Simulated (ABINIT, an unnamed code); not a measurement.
**Er (P6_3/mmc): electron-phonon coupling**

How strong is the electron-phonon coupling in Er (P6_3/mmc)?

Calculated with ABINIT 10.8.3; DFT PBE, scalar-relativistic, plane waves, PseudoDojo norm-conserving, 4f in core pseudopotentials.

### Step 1. Starting point

It takes space group P6_3/mmc (No. 194, hexagonal). Conventional cell: a = 3.559 Å, b = 3.559 Å, c = 5.587 Å, α = 90.00°, β = 90.00°, γ = 120.00°. Er has 12 Er at 3.47 to 3.56 Å nearest.

Coordinates:

```cif
data_structure
_symmetry_space_group_name_H-M 'P6_3/mmc'
_symmetry_Int_Tables_number 194
_cell_length_a 3.5588
_cell_length_b 3.5588
_cell_length_c 5.5874
_cell_angle_alpha 90.000
_cell_angle_beta 90.000
_cell_angle_gamma 120.000
_cell_volume 61.28
loop_
_atom_site_label
_atom_site_type_symbol
_atom_site_symmetry_multiplicity
_atom_site_Wyckoff_symbol
_atom_site_fract_x
_atom_site_fract_y
_atom_site_fract_z
_atom_site_occupancy
Er1 Er 2 c 0.33333 0.66667 0.25000 1
```

### Step 2. A first look

A first run with smearing and empty bands tells whether the crystal has a gap, which decides between fixed occupations and smearing later on.

File probe.abi:

```
# ground state
tolvrs 1.0d-08
prtden 1
prtwf 1

# basis, mesh and filling
ecut 22.0
ngkpt 6 6 4
nshiftk 1
shiftk 0.0 0.0 0.0
istwfk *1
occopt 7
tsmear 0.005
nband 18
nstep 100
diemac 9.0
prtebands 0
prtgsr 0

# cell and atoms
acell 3*1.0 Angstrom
rprim 
    3.5588 0.0 0.0
    -1.7794 3.082011207 0.0
    0.0 0.0 5.5874
ntypat 1
znucl 68
natom 2
typat 1 1
xred 
    1/3 2/3 0.25
    2/3 1/3 0.75
pp_dirpath "./pseudo"
pseudos "Er.upf"
```

Launch:

```bash
$ OMP_NUM_THREADS=1 mpirun -n 16 abinit probe.abi > probe.log
```

Numbers of over 12 decimals in the logs are rounded to 6 here.

probe.abo, the main output file:

```text
[banners, grids, parts of the stress and lines that vanish by symmetry left out]
- input  file    -> probe.abi
- output file    -> probe.abo
- root for input  files -> probei
[...]
Symmetries : space group P6_3/m m c (#194); Bravais hP (primitive hexag.)
[...]
mpw =        2061          nfft =       43200          nkpt =          21
[...]
== DATASET  1 ==================================================================
[...]
-    --> not optimal distribution: autoparal keyword recommended in input file <--
[...]
cutoff_energies: {ecut:  22.0, pawecutdg:  -1.0, }
[...]
ETOT  1  -90.249955116542    -9.025E+01 3.622E-02 4.940E+00
 ETOT  2  -90.285189601845    -3.523E-02 5.028E-03 1.422E-01
 ETOT  3  -90.285237593920    -4.799E-05 5.806E-04 9.440E-04
 ETOT  4  -90.285237724996    -1.311E-07 3.959E-04 9.446E-06
 ETOT  5  -90.285237727963    -2.966E-09 1.374E-04 2.551E-07
 ETOT  6  -90.285237728017    -5.431E-11 9.602E-05 1.241E-09
 At SCF step    6       vres2   =  1.24E-09 < tolvrs=  1.00E-08 =>converged.
[...]
sigma(1 1)=  2.96805831E-05  sigma(3 2)=  0.00000000E+00
  sigma(2 2)=  2.96805830E-05  sigma(3 1)=  0.00000000E+00
  sigma(3 3)=  6.27061726E-05  sigma(2 1)=  0.00000000E+00
[...]
convergence: {deltae: -5.431E-11, res2:  1.241E-09, residm:  9.602E-05, diffor: null, }
etotal    :  -9.02852377E+01
[...]
sigma(1 1)=  2.96805831E-05  sigma(3 2)=  0.00000000E+00
  sigma(2 2)=  2.96805830E-05  sigma(3 1)=  0.00000000E+00
  sigma(3 3)=  6.27061726E-05  sigma(2 1)=  0.00000000E+00
[...]
- sigma(1 1)=  8.73232902E-01  sigma(3 2)=  0.00000000E+00
- sigma(2 2)=  8.73232901E-01  sigma(3 1)=  0.00000000E+00
- sigma(3 3)=  1.84487929E+00  sigma(2 1)=  0.00000000E+00
[...]
fcart      1.3606799131E-29 -6.2305327669E-30 -0.0000000000E+00
           strten      2.9680583079E-05  2.9680583022E-05  6.2706172554E-05
================================================================================

[key lines of the parts left out:]
pressure_GPa:  -1.1971E+00
```

Elapsed: 3.3 s, on 16 MPI ranks of Arm Neoverse V2, shared host.

Read from the output:

* volume per atom: 30.64 Å³
* pressure: -1.197 GPa
* gap on the k-mesh: 0 eV

No gap opens on this mesh, so smearing is kept; the printed pressure holds the stress of the finite basis too.

### Step 3. Relaxation

The harmonic expansion needs vanishing forces, and a free crystal bears no stress, so cell and atoms are brought to rest. Stress is more sensitive to the basis than forces are: the last 3 Ha under the cutoff are smoothed with ecutsm, and the cutoff is raised above that of the later runs.

File relax.abi:

```
# relaxation
ionmov 2
optcell 2
dilatmx 1.08
ntime 40
tolmxf 1.0d-05
tolvrs 1.0d-14
prtwf 0
prtden 0
chksymtnons 0

# basis, mesh and filling
ecut 28.0
ecutsm 3.0
ngkpt 9 9 6
nshiftk 1
shiftk 0.0 0.0 0.0
istwfk *1
occopt 7
tsmear 0.01
nband 18
nstep 100
diemac 1000000.0
prtebands 0
prtgsr 0

# cell and atoms
acell 3*1.0 Angstrom
rprim 
    3.5588 0.0 0.0
    -1.7794 3.082011207 0.0
    0.0 0.0 5.5874
ntypat 1
znucl 68
natom 2
typat 1 1
xred 
    1/3 2/3 0.25
    2/3 1/3 0.75
pp_dirpath "./pseudo"
pseudos "Er.upf"
```

Launch:

```bash
$ OMP_NUM_THREADS=1 mpirun -n 16 abinit relax.abi > relax.log
```

relax.abo, the main output file:

```text
[banners, grids, parts of the stress and lines that vanish by symmetry left out]
- input  file    -> relax.abi
- output file    -> relax.abo
- root for input  files -> relaxi
[...]
Symmetries : space group P6_3/m m c (#194); Bravais hP (primitive hexag.)
[...]
mpw =        3724          nfft =       77760          nkpt =          48
[...]
== DATASET  1 ==================================================================
[...]
cutoff_energies: {ecut:  28.0, pawecutdg:  -1.0, }
[...]
ETOT  1  -90.251299137076    -9.025E+01 4.869E-02 7.553E+00
 ETOT  2  -90.288092012093    -3.679E-02 4.727E-03 7.235E-02
 ETOT  3  -90.288106745203    -1.473E-05 1.112E-03 3.131E-03
 ETOT  4  -90.288107132157    -3.870E-07 2.209E-03 2.535E-05
 ETOT  5  -90.288107134784    -2.627E-09 1.333E-03 2.436E-07
[...]
At SCF step    9       vres2   =  5.43E-15 < tolvrs=  1.00E-14 =>converged.
[...]
sigma(1 1)= -1.93371237E-06  sigma(3 2)=  0.00000000E+00
  sigma(2 2)= -1.93371243E-06  sigma(3 1)=  0.00000000E+00
  sigma(3 3)=  1.02069655E-05  sigma(2 1)=  0.00000000E+00
[...]
convergence: {deltae:  1.990E-13, res2:  5.430E-15, residm:  4.391E-04, diffor: null, }
etotal    :  -9.02881071E+01
[...]
ETOT  1  -90.288108098113    -9.029E+01 2.192E-04 2.199E-03
[...]
At SCF step    7       vres2   =  6.83E-15 < tolvrs=  1.00E-14 =>converged.
[...]
sigma(1 1)= -1.96137455E-06  sigma(3 2)=  0.00000000E+00
  sigma(2 2)= -1.96137461E-06  sigma(3 1)=  0.00000000E+00
  sigma(3 3)=  9.40805165E-06  sigma(2 1)=  0.00000000E+00
[...]
convergence: {deltae:  2.842E-14, res2:  6.833E-15, residm:  1.654E-05, diffor: null, }
etotal    :  -9.02881085E+01
[...]
ETOT  1  -90.288056450525    -9.029E+01 6.404E-03 3.516E-01
[...]
At SCF step    9       vres2   =  1.60E-16 < tolvrs=  1.00E-14 =>converged.
[...]
sigma(1 1)= -2.05148506E-06  sigma(3 2)=  0.00000000E+00
  sigma(2 2)= -2.05148512E-06  sigma(3 1)=  0.00000000E+00
  sigma(3 3)= -8.59394426E-07  sigma(2 1)=  0.00000000E+00
[...]
convergence: {deltae: -1.052E-12, res2:  1.596E-16, residm:  4.166E-06, diffor: null, }
etotal    :  -9.02881168E+01
[...]
ETOT  1  -90.288116863874    -9.029E+01 4.243E-06 4.661E-04
[...]
At SCF step    7       vres2   =  2.66E-15 < tolvrs=  1.00E-14 =>converged.
[...]
sigma(1 1)= -1.80876761E-06  sigma(3 2)=  0.00000000E+00
  sigma(2 2)= -1.80876767E-06  sigma(3 1)=  0.00000000E+00
  sigma(3 3)= -7.53984146E-07  sigma(2 1)=  0.00000000E+00
[...]
convergence: {deltae: -7.958E-13, res2:  2.664E-15, residm:  6.028E-06, diffor: null, }
etotal    :  -9.02881169E+01
[...]
ETOT  1  -90.288113891355    -9.029E+01 5.791E-06 2.565E-02
[...]
ETOT  7  -90.288117292999    -2.345E-12 3.785E-06 1.539E-13
 ETOT  8  -90.288117292999    -4.405E-13 5.354E-06 2.182E-15
 At SCF step    8       vres2   =  2.18E-15 < tolvrs=  1.00E-14 =>converged.
[...]
sigma(1 1)= -1.40841260E-09  sigma(3 2)=  0.00000000E+00
  sigma(2 2)= -1.40846902E-09  sigma(3 1)=  0.00000000E+00
  sigma(3 3)= -1.58757992E-09  sigma(2 1)=  0.00000000E+00
[...]
convergence: {deltae: -4.405E-13, res2:  2.182E-15, residm:  5.354E-06, diffor: null, }
etotal    :  -9.02881173E+01
[...]
At Broyd/MD step   5, gradients are converged :
[...]
sigma(1 1)= -1.40841260E-09  sigma(3 2)=  0.00000000E+00
  sigma(2 2)= -1.40846902E-09  sigma(3 1)=  0.00000000E+00
  sigma(3 3)= -1.58757992E-09  sigma(2 1)=  0.00000000E+00
[...]
- sigma(1 1)= -4.14369293E-05  sigma(3 2)=  0.00000000E+00
- sigma(2 2)= -4.14385892E-05  sigma(3 1)=  0.00000000E+00
- sigma(3 3)= -4.67082138E-05  sigma(2 1)=  0.00000000E+00
[...]
fcart      3.7482036700E-30  7.9347634588E-30 -0.0000000000E+00
           strten     -1.4084126001E-09 -1.4084690185E-09 -1.5875799191E-09
================================================================================

[key lines of the parts left out:]
pressure_GPa:   4.3195E-05
Total energy (etotal) [Ha]= -9.02881172929992E+01
```

Wall time 28 s (16 MPI ranks).

The steps of the relaxation:

| step | energy less that of the first step (eV) | largest force (eV/Å) | volume (Å³) |
| --- | --- | --- | --- |
| 1 | 0.0000 | 0.0000 | 61.28 |
| 2 | 0.0000 | 0.0000 | 61.27 |
| 3 | -0.0003 | 0.0000 | 61.13 |
| 4 | -0.0003 | 0.0000 | 61.14 |
| 5 | -0.0003 | 0.0000 | 61.20 |

| conventional cell, symmetrised | before | after | change |
| --- | --- | --- | --- |
| a (Å) | 3.559 | 3.564 | +0.1 % |
| b (Å) | 3.559 | 3.564 | +0.1 % |
| c (Å) | 5.587 | 5.564 | -0.4 % |
| volume (Å³/atom) | 30.64 | 30.60 | -0.1 % |

The relaxed structure:

```xyz
2
Lattice="3.5639 0.0000 0.0000 -1.7820 3.0864 0.0000 0.0000 0.0000 5.5637" Properties=species:S:1:pos:R:3 pbc="T T T"
Er    0.0000    2.0576    1.3909
Er    1.7820    1.0288    4.1727
```

This step gave:

```
volume per atom : 30.60 Å³
pressure        : 4.32e-5 GPa
```

The volume changes by -0.1 % in this run and stands -0.1 % from the first cell.

### Step 4. Self-consistent run for the response

First-order wavefunctions inherit every error of the ground state, hence the very tight tolvrs. Smearing stays on, as the first look found no gap above 0.3 eV.

File gs.abi:

```
# ground state
tolvrs 1.0d-16
prtden 1
prtwf 1

# basis, mesh and filling
ecut 22.0
ngkpt 12 12 6
nshiftk 1
shiftk 0.0 0.0 0.0
istwfk *1
occopt 7
tsmear 0.01
nband 18
nstep 100
diemac 1000000.0
prtebands 0
prtgsr 0

# cell and atoms
acell 3*1.0 Angstrom
rprim 
    3.563923418 0.0 0.0
    -1.781961709 3.086448217 0.0
    0.0 0.0 5.563654283
ntypat 1
znucl 68
natom 2
typat 1 1
xred 
    1/3 2/3 0.25
    2/3 1/3 0.75
pp_dirpath "./pseudo"
pseudos "Er.upf"
```

Launch:

```bash
$ OMP_NUM_THREADS=1 mpirun -n 16 abinit gs.abi > gs.log
```

gs.abo, the main output file:

```text
[banners, grids, parts of the stress and lines that vanish by symmetry left out]
- input  file    -> gs.abi
- output file    -> gs.abo
- root for input  files -> gsi
[...]
Symmetries : space group P6_3/m m c (#194); Bravais hP (primitive hexag.)
[...]
mpw =        2061          nfft =       43200          nkpt =          76
[...]
== DATASET  1 ==================================================================
[...]
cutoff_energies: {ecut:  22.0, pawecutdg:  -1.0, }
[...]
ETOT  1  -90.252004446400    -9.025E+01 4.293E-02 4.735E+00
 ETOT  2  -90.286416403098    -3.441E-02 1.339E-02 6.634E-02
 ETOT  3  -90.286442046471    -2.564E-05 2.303E-03 1.114E-03
 ETOT  4  -90.286442253705    -2.072E-07 1.262E-03 1.364E-05
 ETOT  5  -90.286442257005    -3.300E-09 5.892E-04 2.034E-07
[...]
ETOT  9  -90.286442257055    -2.416E-13 7.897E-05 2.829E-15
 ETOT 10  -90.286442257055     3.553E-13 7.980E-05 5.337E-17
 At SCF step   10       vres2   =  5.34E-17 < tolvrs=  1.00E-16 =>converged.
[...]
sigma(1 1)=  3.87082777E-05  sigma(3 2)=  0.00000000E+00
  sigma(2 2)=  3.87082784E-05  sigma(3 1)=  0.00000000E+00
  sigma(3 3)=  3.88877713E-05  sigma(2 1)=  0.00000000E+00
[...]
convergence: {deltae:  3.553E-13, res2:  5.337E-17, residm:  7.980E-05, diffor: null, }
etotal    :  -9.02864423E+01
[...]
sigma(1 1)=  3.87082777E-05  sigma(3 2)=  0.00000000E+00
  sigma(2 2)=  3.87082784E-05  sigma(3 1)=  0.00000000E+00
  sigma(3 3)=  3.88877713E-05  sigma(2 1)=  0.00000000E+00
[...]
- sigma(1 1)=  1.13883685E+00  sigma(3 2)=  0.00000000E+00
- sigma(2 2)=  1.13883687E+00  sigma(3 1)=  0.00000000E+00
- sigma(3 3)=  1.14411773E+00  sigma(2 1)=  0.00000000E+00
[...]
fcart     -7.9961678244E-29  4.6165896461E-29 -0.0000000000E+00
           strten      3.8708277740E-05  3.8708278358E-05  3.8887771287E-05
================================================================================

[key lines of the parts left out:]
pressure_GPa:  -1.1406E+00
```

Elapsed: 7.5 s, on 16 MPI ranks; 2 min of CPU time.

Read from the output:

```
pressure : -1.141 GPa
```

The cell stands at -1.1 GPa: the relaxation ran with a smoothed and higher cutoff and on another k mesh.

(Part 1 of 6 ends here.)

[Host names and launcher messages were left out of these logs when they were recorded.]

[Logs are printed without paths, hosts, clocks, repeated set-up lines and the standing remarks that a program may print on its own settings, such as how far it seeks lower states.]

[Hosts, paths, dates, database ids (printed as entryN), source tags and the programs' standing remarks are cut or masked in the printed files.]
